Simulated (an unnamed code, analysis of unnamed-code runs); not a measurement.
**Cl_F-Lu_Pb in monolayer PbF4: energy, spin and levels**

We look for the structure, spin, formation energy and gap states of neutral Cl_F-Lu_Pb in monolayer PbF4. Model: a cell of 45 host atoms with 1 F and 1 Pb taken out and 1 Cl and 1 Lu put in.

Calculated with the unnamed code; plane-wave PAW DFT, PBEsol and LDA; supercells relaxed in a periodic cell with vacuum, the primitive cell and the final single points with the Coulomb interaction cut along the normal.

This is a report of a sequence of runs, with most program output left out.

## (1) The starting structure

The cell holds 45 atoms: 8 Pb, 35 F, 1 Lu and 1 Cl. Cell: a = 13.002 Å, b = 13.002 Å, c = 35.000 Å, α = 90.0°, β = 90.0°, γ = 90.0°. It derives from PbF4 (PbF4 monolayer (from I4/mmm)), repeated 3×3×1. Vacuum lies along c. Nearest the centre at fractional (0.667, 0.667, 0.528): Cl43 at 0.98 Å, Lu41 at 0.98 Å, F44 at 2.38 Å, F45 at 2.38 Å, F29 at 2.38 Å, F40 at 2.38 Å, F42 at 2.94 Å, F13 at 4.44 Å.

As a file:

```xyz
45
Lattice="13.0025 0.0000 0.0000 0.0000 13.0025 0.0000 0.0000 0.0000 35.0000" Properties=species:S:1:pos:R:3
Pb    0.0000    0.0000   17.5000
F     0.0000    0.0000   15.5396
F     0.0000    0.0000   19.4604
F     2.1671    0.0000   17.5000
F     0.0000    2.1671   17.5000
Pb    0.0000    4.3342   17.5000
F     0.0000    4.3342   15.5396
F     0.0000    4.3342   19.4604
F     2.1671    4.3342   17.5000
F     0.0000    6.5012   17.5000
Pb    0.0000    8.6683   17.5000
F     0.0000    8.6683   15.5396
F     0.0000    8.6683   19.4604
F     2.1671    8.6683   17.5000
F     0.0000   10.8354   17.5000
Pb    4.3342    0.0000   17.5000
F     4.3342    0.0000   15.5396
F     4.3342    0.0000   19.4604
F     6.5012    0.0000   17.5000
F     4.3342    2.1671   17.5000
Pb    4.3342    4.3342   17.5000
F     4.3342    4.3342   15.5396
F     4.3342    4.3342   19.4604
F     6.5012    4.3342   17.5000
F     4.3342    6.5012   17.5000
Pb    4.3342    8.6683   17.5000
F     4.3342    8.6683   15.5396
F     4.3342    8.6683   19.4604
F     6.5012    8.6683   17.5000
F     4.3342   10.8354   17.5000
Pb    8.6683    0.0000   17.5000
F     8.6683    0.0000   15.5396
F     8.6683    0.0000   19.4604
F    10.8354    0.0000   17.5000
F     8.6683    2.1671   17.5000
Pb    8.6683    4.3342   17.5000
F     8.6683    4.3342   15.5396
F     8.6683    4.3342   19.4604
F    10.8354    4.3342   17.5000
F     8.6683    6.5012   17.5000
Lu    8.6683    8.6683   17.5000
F     8.6683    8.6683   15.5396
Cl    8.6683    8.6683   19.4604
F    10.8354    8.6683   17.5000
F     8.6683   10.8354   17.5000
```

The cell's shortest repeat is 13.0 Å.

## (2) The perfect sheet

One layer is cut from the bulk crystal and relaxed, atoms and in-plane cell, with the Coulomb interaction cut along the normal so that the layer doesn't feel its images.

Input file cell/input.yaml:

```yaml
crystal:
  lattice:
    - [4.247, 0.0, 0.0]
    - [0.0, 4.247, 0.0]
    - [0.0, 0.0, 27.9347]
  atoms:
    - { symbol: Pb, position: [0.0, 0.0, 0.5] }
    - { symbol: F, position: [0.0, 0.0, 0.4295733] }
    - { symbol: F, position: [0.0, 0.0, 0.5704267] }
    - { symbol: F, position: [0.5, 0.0, 0.5] }
    - { symbol: F, position: [0.0, 0.5, 0.5] }
  periodic: [true, true, false]
basis:
  ecutwfc: 420
  xc_grid: 2
hamiltonian:
  xc: pbesol
  pseudopotentials: { kind: paw, paw: { folder: soft_1 }, xc_functional: pbe }
kpoints:
  mp_grid: { grid: [8, 8, 1] }
scf:
  occupations: { method: fermi_dirac, width: 0.02 }
  max_iter: 60
relax:
  f_tol: 0.005
  max_steps: 60
  cell: {}
output:
  forces: true
checkpoint:
  write: "../cell.run"
  compress: false
  write_wavefunctions: false
  write_every: 100000
```

Run with:

```sh
$ dft run input.yaml --threads 32 --pin off --max-ram 84787MiB --backend cuda --events-out ev --progress --plain --runs-dir out --max-vram 78GiB
```

It took 4.9 s on 1 × NVIDIA GB200 with 32 threads of Arm Neoverse V2, shared host; peak memory 1.1 GiB.

The in-plane vectors went from 4.247 and 4.247 Å, as in the bulk, to 4.334 and 4.334 Å; the layer is 3.92 Å thick between its outer atoms.

## (3) Does the sheet stay flat and symmetric?

The defect-free supercell is relaxed from atoms displaced by 0.08 Å at random. A buckling or a charge-density wave of the sheet itself would otherwise be counted to the defect.

Input file pristine.relax/input.yaml:

```yaml
crystal:
  lattice:
    - [13.0024824426, 0.0, 0.0]
    - [0.0, 13.0024824426, 0.0]
    - [0.0, 0.0, 16.0]
  atoms:
    - { symbol: Pb, position: [0.0, 0.0, 0.5] }
    - { symbol: F, position: [0.0, 0.0, 0.3774734182] }
    - { symbol: F, position: [0.0, 0.0, 0.6225265818] }
    - { symbol: F, position: [0.1666666667, 0.0, 0.5] }
[... 35 atom lines left out ...]
    - { symbol: F, position: [0.6666666667, 0.5, 0.5] }
    - { symbol: Pb, position: [0.6666666667, 0.6666666667, 0.5] }
    - { symbol: F, position: [0.6666666667, 0.6666666667, 0.3774734182] }
    - { symbol: F, position: [0.6666666667, 0.6666666667, 0.6225265818] }
    - { symbol: F, position: [0.8333333333, 0.6666666667, 0.5] }
    - { symbol: F, position: [0.6666666667, 0.8333333333, 0.5] }
basis:
  ecutwfc: 420
  xc_grid: 2
hamiltonian:
  xc: pbesol
  pseudopotentials: { kind: paw, paw: { folder: soft_1 }, xc_functional: pbe }
kpoints:
  mp_grid: { grid: [1, 1, 1] }
scf:
  occupations: { method: fermi_dirac, width: 0.01 }
  max_iter: 60
output:
  forces: true
relax:
  f_tol: 0.015
  max_steps: 100
  random_displacement: { amplitude: 0.08, seed: 7864 }
```

Run time: 4.2 s. Hardware: 1 × NVIDIA GB200 with 32 threads; peak memory 1.1 GiB.

At the zone centre alone the symmetric supercell lies within 2 meV an atom of the primitive cell's dense mesh.

It returns to the energy of the symmetric cell, so the symmetric sheet is kept as the host.

## (4) Band edges against the vacuum level

With the interaction cut along the normal, the potential far from the sheet is the zero of energy, so band edges and defect states of different cells share one scale, as long as a cell has no dipole along the normal.

Input file host/input.yaml:

```yaml
crystal:
  lattice:
    - [4.3341608142, 0.0, 0.0]
    - [0.0, 4.3341608142, 0.0]
    - [0.0, 0.0, 35.0]
  atoms:
    - { symbol: Pb, position: [0.0, 0.0, 0.5] }
    - { symbol: F, position: [0.0, 0.0, 0.4439878483] }
    - { symbol: F, position: [0.0, 0.0, 0.5560121517] }
    - { symbol: F, position: [0.5, 0.0, 0.5] }
    - { symbol: F, position: [0.0, 0.5, 0.5] }
  periodic: [true, true, false]
basis:
  ecutwfc: 420
  xc_grid: 2
hamiltonian:
  xc: pbesol
  pseudopotentials: { kind: paw, paw: { folder: soft_1 }, xc_functional: pbe }
kpoints:
  mp_grid: { grid: [3, 3, 1] }
  band_path: { path: [VBM, CBM], npoints: 1 }
scf:
  occupations: { method: fixed }
  max_iter: 60
output:
  forces: true
  eigenvalues: true
  write_potential: true
  volumetric_format: npy
```

The job ended after 2.7 s (1 × NVIDIA GB200 with 32 threads; peak memory 1.2 GiB).

No search for the edges ended, so they are those of this mesh alone, and the true gap can be smaller. The valence top lies 10.55 eV and the conduction bottom 7.74 eV below the vacuum level: a gap of 2.81 eV.

## (5) Relaxing the neutral defect

Atoms start from random displacements, so no symmetry is imposed. The relaxation runs in a plain periodic cell, 18 Å high against 35 Å with the cut-off, with 14 Å between the perfect sheet and its image; that is cheaper, but a defect with a dipole feels the field of its images there. The electron count is odd, and the moment is held at 1 μB.

Input file q0_M1.relax/input.yaml:

```yaml
crystal:
  lattice:
    - [13.00248244, 0.0, 0.0]
    - [0.0, 13.00248244, 0.0]
    - [0.0, 0.0, 18.0]
  atoms:
    - { symbol: Pb, position: [0.0, 0.0, 0.5] }
    - { symbol: F, position: [0.0, 0.0, 0.39108748] }
    - { symbol: F, position: [0.0, 0.0, 0.60891252] }
    - { symbol: F, position: [0.16666667, 0.0, 0.5] }
    - { symbol: F, position: [0.0, 0.16666667, 0.5] }
    - { symbol: Pb, position: [0.0, 0.33333333, 0.5] }
    - { symbol: F, position: [0.0, 0.33333333, 0.39108748] }
    - { symbol: F, position: [0.0, 0.33333333, 0.60891252] }
[... 33 atom lines left out ...]
    - { symbol: F, position: [0.66666667, 0.66666667, 0.39108748] }
    - { symbol: Cl, position: [0.66666667, 0.66666667, 0.60891252] }
    - { symbol: F, position: [0.83333333, 0.66666667, 0.5] }
    - { symbol: F, position: [0.66666667, 0.83333333, 0.5] }
basis:
  ecutwfc: 420
  xc_grid: 2
hamiltonian:
  xc: pbesol
  pseudopotentials: { kind: paw, paw: { folder: soft_1 }, xc_functional: pbe }
kpoints:
  mp_grid: { grid: [1, 1, 1] }
magnetization:
  spin_polarized: true
  initial_magnetization: 1
  spin_locking: { lock_magnetization: hard }
scf:
  occupations: { method: fixed }
  max_iter: 60
output:
  forces: true
relax:
  f_tol: 0.03
  max_steps: 80
  random_displacement: { amplitude: 0.05, seed: 7814 }
```

Wall time 20 s (1 × NVIDIA GB200 with 32 threads); peak memory 1.5 GiB; 76 s of CPU time.

In the next tables energies count from the displaced start, and moves from the positions in the input.

Step by step:

| step | energy less that of the first step (eV) | largest force component (eV/Å) |
| --- | --- | --- |
| 1 | 0.0000 | 13.1106 |
| 2 | -2.6191 | 2.9216 |
| 3 | -2.9782 | 2.0273 |
| 4 | -3.2448 | 1.1020 |
| 5 | -3.3434 | 0.6843 |
| 6 | -3.3897 | 0.3188 |
| 7 | -3.4231 | 0.1819 |
| 8 | -3.4409 | 0.1351 |
| 9 | -3.4421 | 0.1425 |
| 10 | -3.4489 | 0.0924 |
| 11 | -3.4509 | 0.0337 |
| 12 | -3.4524 | 0.0147 |
| 13 | -3.4552 | 0.0700 |
| 14 | -3.4576 | 0.0494 |
| 15 | -3.4622 | 0.0716 |
| 16 | -3.4641 | 0.0206 |
| 17 | -3.4641 | 0.0207 |

The atoms that moved most (Å, from the sites as typed, ahead of the random displacement, the mean shift of all atoms taken out):

| atom | dx | dy | dz | length |
| --- | --- | --- | --- | --- |
| Cl43 | -0.838 | -0.004 | 0.323 | 0.898 |
| Lu41 | 0.037 | -0.001 | -0.367 | 0.369 |
| F34 | 0.041 | 0.022 | -0.361 | 0.364 |
| F2 | 0.296 | -0.203 | -0.035 | 0.360 |
| F42 | -0.153 | 0.002 | -0.325 | 0.359 |
| F39 | 0.041 | -0.021 | -0.342 | 0.345 |
| F7 | 0.274 | 0.198 | -0.045 | 0.341 |
| F30 | 0.031 | 0.000 | 0.335 | 0.337 |

Neighbours of the ideal centre at the end:

| atom | distance (Å) |
| --- | --- |
| Lu41 | 1.346 |
| Cl43 | 1.554 |
| F29 | 2.246 |
| F44 | 2.334 |
| F45 | 2.425 |
| F40 | 2.428 |
| F42 | 3.268 |
| F13 | 4.365 |
| Pb11 | 4.383 |
| F38 | 4.387 |
| F33 | 4.397 |
| Pb26 | 4.400 |

With the common shift of the atoms taken out, the largest displacement is 0.90 Å, and the sheet with its defect is 0.65 Å thicker than the perfect one.

## (6) Energies and states on the vacuum scale

Single points with the cut-off give energies without the images along the normal, and levels against the vacuum; the images in the plane remain.

The cell differs from the one that the last finished run ended in (c 18.000 → 35.000 Å).

Input file q0_M1.point.pbesol/input.yaml:

```yaml
crystal:
  lattice:
    - [13.00248244, 0.0, 0.0]
    - [0.0, 13.00248244, 0.0]
    - [0.0, 0.0, 35.0]
  atoms:
    - { symbol: Pb, position: [0.00159446, 0.000522, 0.4982829] }
    - { symbol: F, position: [0.02241155, -0.01547297, 0.44313706] }
[... 26 atom lines left out ...]
    - { symbol: F, position: [0.50434561, 0.66693368, 0.50617206] }
[... 10 atom lines left out ...]
    - { symbol: F, position: [0.67095487, 0.50155119, 0.49576708] }
    - { symbol: Lu, position: [0.66921491, 0.66674807, 0.48966454] }
[... 1 atom line left out ...]
    - { symbol: Cl, position: [0.60186522, 0.66649526, 0.56540248] }
    - { symbol: F, position: [0.8307255, 0.66664519, 0.50102718] }
    - { symbol: F, position: [0.67086708, 0.83196114, 0.49607361] }
  periodic: [true, true, false]
basis:
  ecutwfc: 420
  xc_grid: 2
hamiltonian:
  xc: pbesol
  pseudopotentials: { kind: paw, paw: { folder: soft_1 }, xc_functional: pbe }
kpoints:
  mp_grid: { grid: [1, 1, 1] }
magnetization:
  spin_polarized: true
  initial_magnetization: 1
  spin_locking: { lock_magnetization: hard }
scf:
  occupations: { method: fixed }
  max_iter: 60
output:
  forces: true
  eigenvalues: true
  eigenstates: { localisation: true }
  populations: true
checkpoint:
  write: "../q0_M1.point.pbesol.run"
  compress: false
  write_wavefunctions: false
  write_every: 100000
```

Wall time 5.3 s (1 × NVIDIA GB200 with 32 threads); peak memory 2.6 GiB; 29 s of CPU time.

With the cut-off the largest force on the relaxed structure is 0.038 eV/Å, so the structure stays at rest.

States next to the filling edge at the first k-point, on the run's own zero (eigenstates.tsv). The participation number counts the atoms that a state is spread over, of 45; bands count from 0.

| spin | band | energy (eV) | occupation | participation | largest share on | share |
| --- | --- | --- | --- | --- | --- | --- |
| down | 188 | -10.191 | 1.00 | 1.7 | Lu41 | 0.77 |
| down | 189 | -10.069 | 1.00 | 3.3 | Cl43 | 0.41 |
| down | 190 | -9.445 | 1.00 | 1.6 | F42 | 0.75 |
| down | 191 | -9.379 | 1.00 | 1.8 | F42 | 0.72 |
| down | 192 | -9.213 | 1.00 | 1.3 | Cl43 | 0.87 |
| down | 193 | -9.174 | 1.00 | 2.9 | Cl43 | 0.42 |
| down | 194 | -8.539 | 0.00 | 1.6 | Cl43 | 0.78 |
| down | 195 | -7.622 | 0.00 | 30.5 | Pb21 | 0.04 |
| down | 196 | -6.930 | 0.00 | 19.5 | Pb26 | 0.10 |
| down | 197 | -6.847 | 0.00 | 27.2 | Pb11 | 0.06 |
| down | 198 | -6.805 | 0.00 | 26.6 | Pb16 | 0.06 |
| up | 189 | -10.196 | 1.00 | 1.7 | Lu41 | 0.77 |
| up | 190 | -10.011 | 1.00 | 1.8 | Cl43 | 0.70 |
| up | 191 | -9.585 | 1.00 | 1.3 | Cl43 | 0.89 |
| up | 192 | -9.459 | 1.00 | 1.7 | F42 | 0.73 |
| up | 193 | -9.368 | 1.00 | 1.7 | F42 | 0.74 |
| up | 194 | -9.303 | 1.00 | 2.9 | F42 | 0.46 |
| up | 195 | -7.628 | 0.00 | 30.1 | Pb21 | 0.04 |
| up | 196 | -6.938 | 0.00 | 19.0 | Pb26 | 0.11 |
| up | 197 | -6.852 | 0.00 | 26.6 | Pb11 | 0.08 |
| up | 198 | -6.805 | 0.00 | 26.6 | Pb16 | 0.06 |
| up | 199 | -6.483 | 0.00 | 33.2 | Pb31 | 0.06 |

Under PBEsol at the zone centre alone, the highest filled state is spin down, spread over 3 of 45 atoms, and the lowest empty one, 0.63 eV above it, is spin down, spread over 2 of 45 atoms.

The largest moments in the atoms' spheres: Cl43 0.62, F29 0.15, F42 0.01, F27 0.01, Lu41 0.01, F28 0.00 μB.

Formation energy from total energies, with F (F2 molecule), Cl (Cl2 molecule), Pb (fcc) and Lu (hcp) as references:

| total moment (μB) | formation energy (eV) |
| --- | --- |
| 1 | -4.79 |

At the limits that the elements set: -13.82 eV (F-rich) and -7.05 eV (Pb-rich); other compounds of these elements are not counted.

## (7) The same structures under LDA

LDA on the structures relaxed with PBEsol shows how much of the energy belongs to the functional at a fixed structure; lattice and atoms are not at rest under it.

q0_M1.point.lda/input.yaml, as its differences from q0_M1.point.pbesol/input.yaml of step 6:

```diff
@@ -22,3 +22,3 @@
 hamiltonian:
-  xc: pbesol
+  xc: lda
   pseudopotentials: { kind: paw, paw: { folder: soft_1 }, xc_functional: pbe }
@@ -36,6 +36,4 @@
   eigenvalues: true
-  eigenstates: { localisation: true }
-  populations: true
 checkpoint:
-  write: "../q0_M1.point.pbesol.run"
+  write: "../q0_M1.point.lda.run"
   compress: false
```

It took 3.8 s on 1 × NVIDIA GB200 with 32 threads; peak memory 2.5 GiB.

Formation energy from total energies, with F (F2 molecule), Cl (Cl2 molecule), Pb (fcc) and Lu (hcp) as references:

| total moment (μB) | formation energy (eV) |
| --- | --- |
| 1 | -4.71 |

At the limits that the elements set: -14.28 eV (F-rich) and -7.10 eV (Pb-rich); other compounds of these elements are not counted.

Against PBEsol the formation energy goes from -4.79 to -4.71 eV.

## (8) What came out

| Item | Value |
| --- | --- |
| valence top of the perfect sheet below vacuum | 10.55 eV |
| gap of the perfect sheet (PBEsol), on this mesh alone | 2.81 eV |
| largest displacement, common shift taken out | 0.90 Å |
| atoms nearest to the centre | Lu 1.35, Cl 1.55, F 2.25, F 2.33, F 2.42, F 2.43 Å |
| formation energy, elements as references (PBEsol) | -4.79 eV |
| formation energy, elements as references (LDA) | -4.71 eV |
| moment of the lowest state among those obtained | 1 μB |

**Reading.** Under PBEsol the neutral defect costs -4.79 eV against the perfect sheet and the elements' reference phases, so it is downhill from them, with the moment held at 1 μB, the only one obtained. Across PBEsol and LDA the formation energy spans 0.08 eV on one structure. What this leaves open: the images lie 13.0 Å apart in the plane; semilocal functionals make the gap too small and spread bound carriers; Kohn–Sham levels are not transition levels, and excitons, strong in sheets, are left out; spin–orbit coupling, which matters for the heavy atoms here, is left out; the binding of the gas molecule that sets a chemical potential is uncorrected; a free-standing sheet, no substrate.

[Logs are printed without paths, hosts, clocks, repeated set-up lines and the standing remarks that a program may print on its own settings, such as how far it seeks lower states.]

[Hosts, paths, dates, database ids (printed as entryN), source tags and the programs' standing remarks are cut or masked in the printed files.]

[Maps of the electrostatic potential energy from the unnamed code leave out the sawtooth potential of an applied field or a dipole correction, so their vacuum need not be flat.]
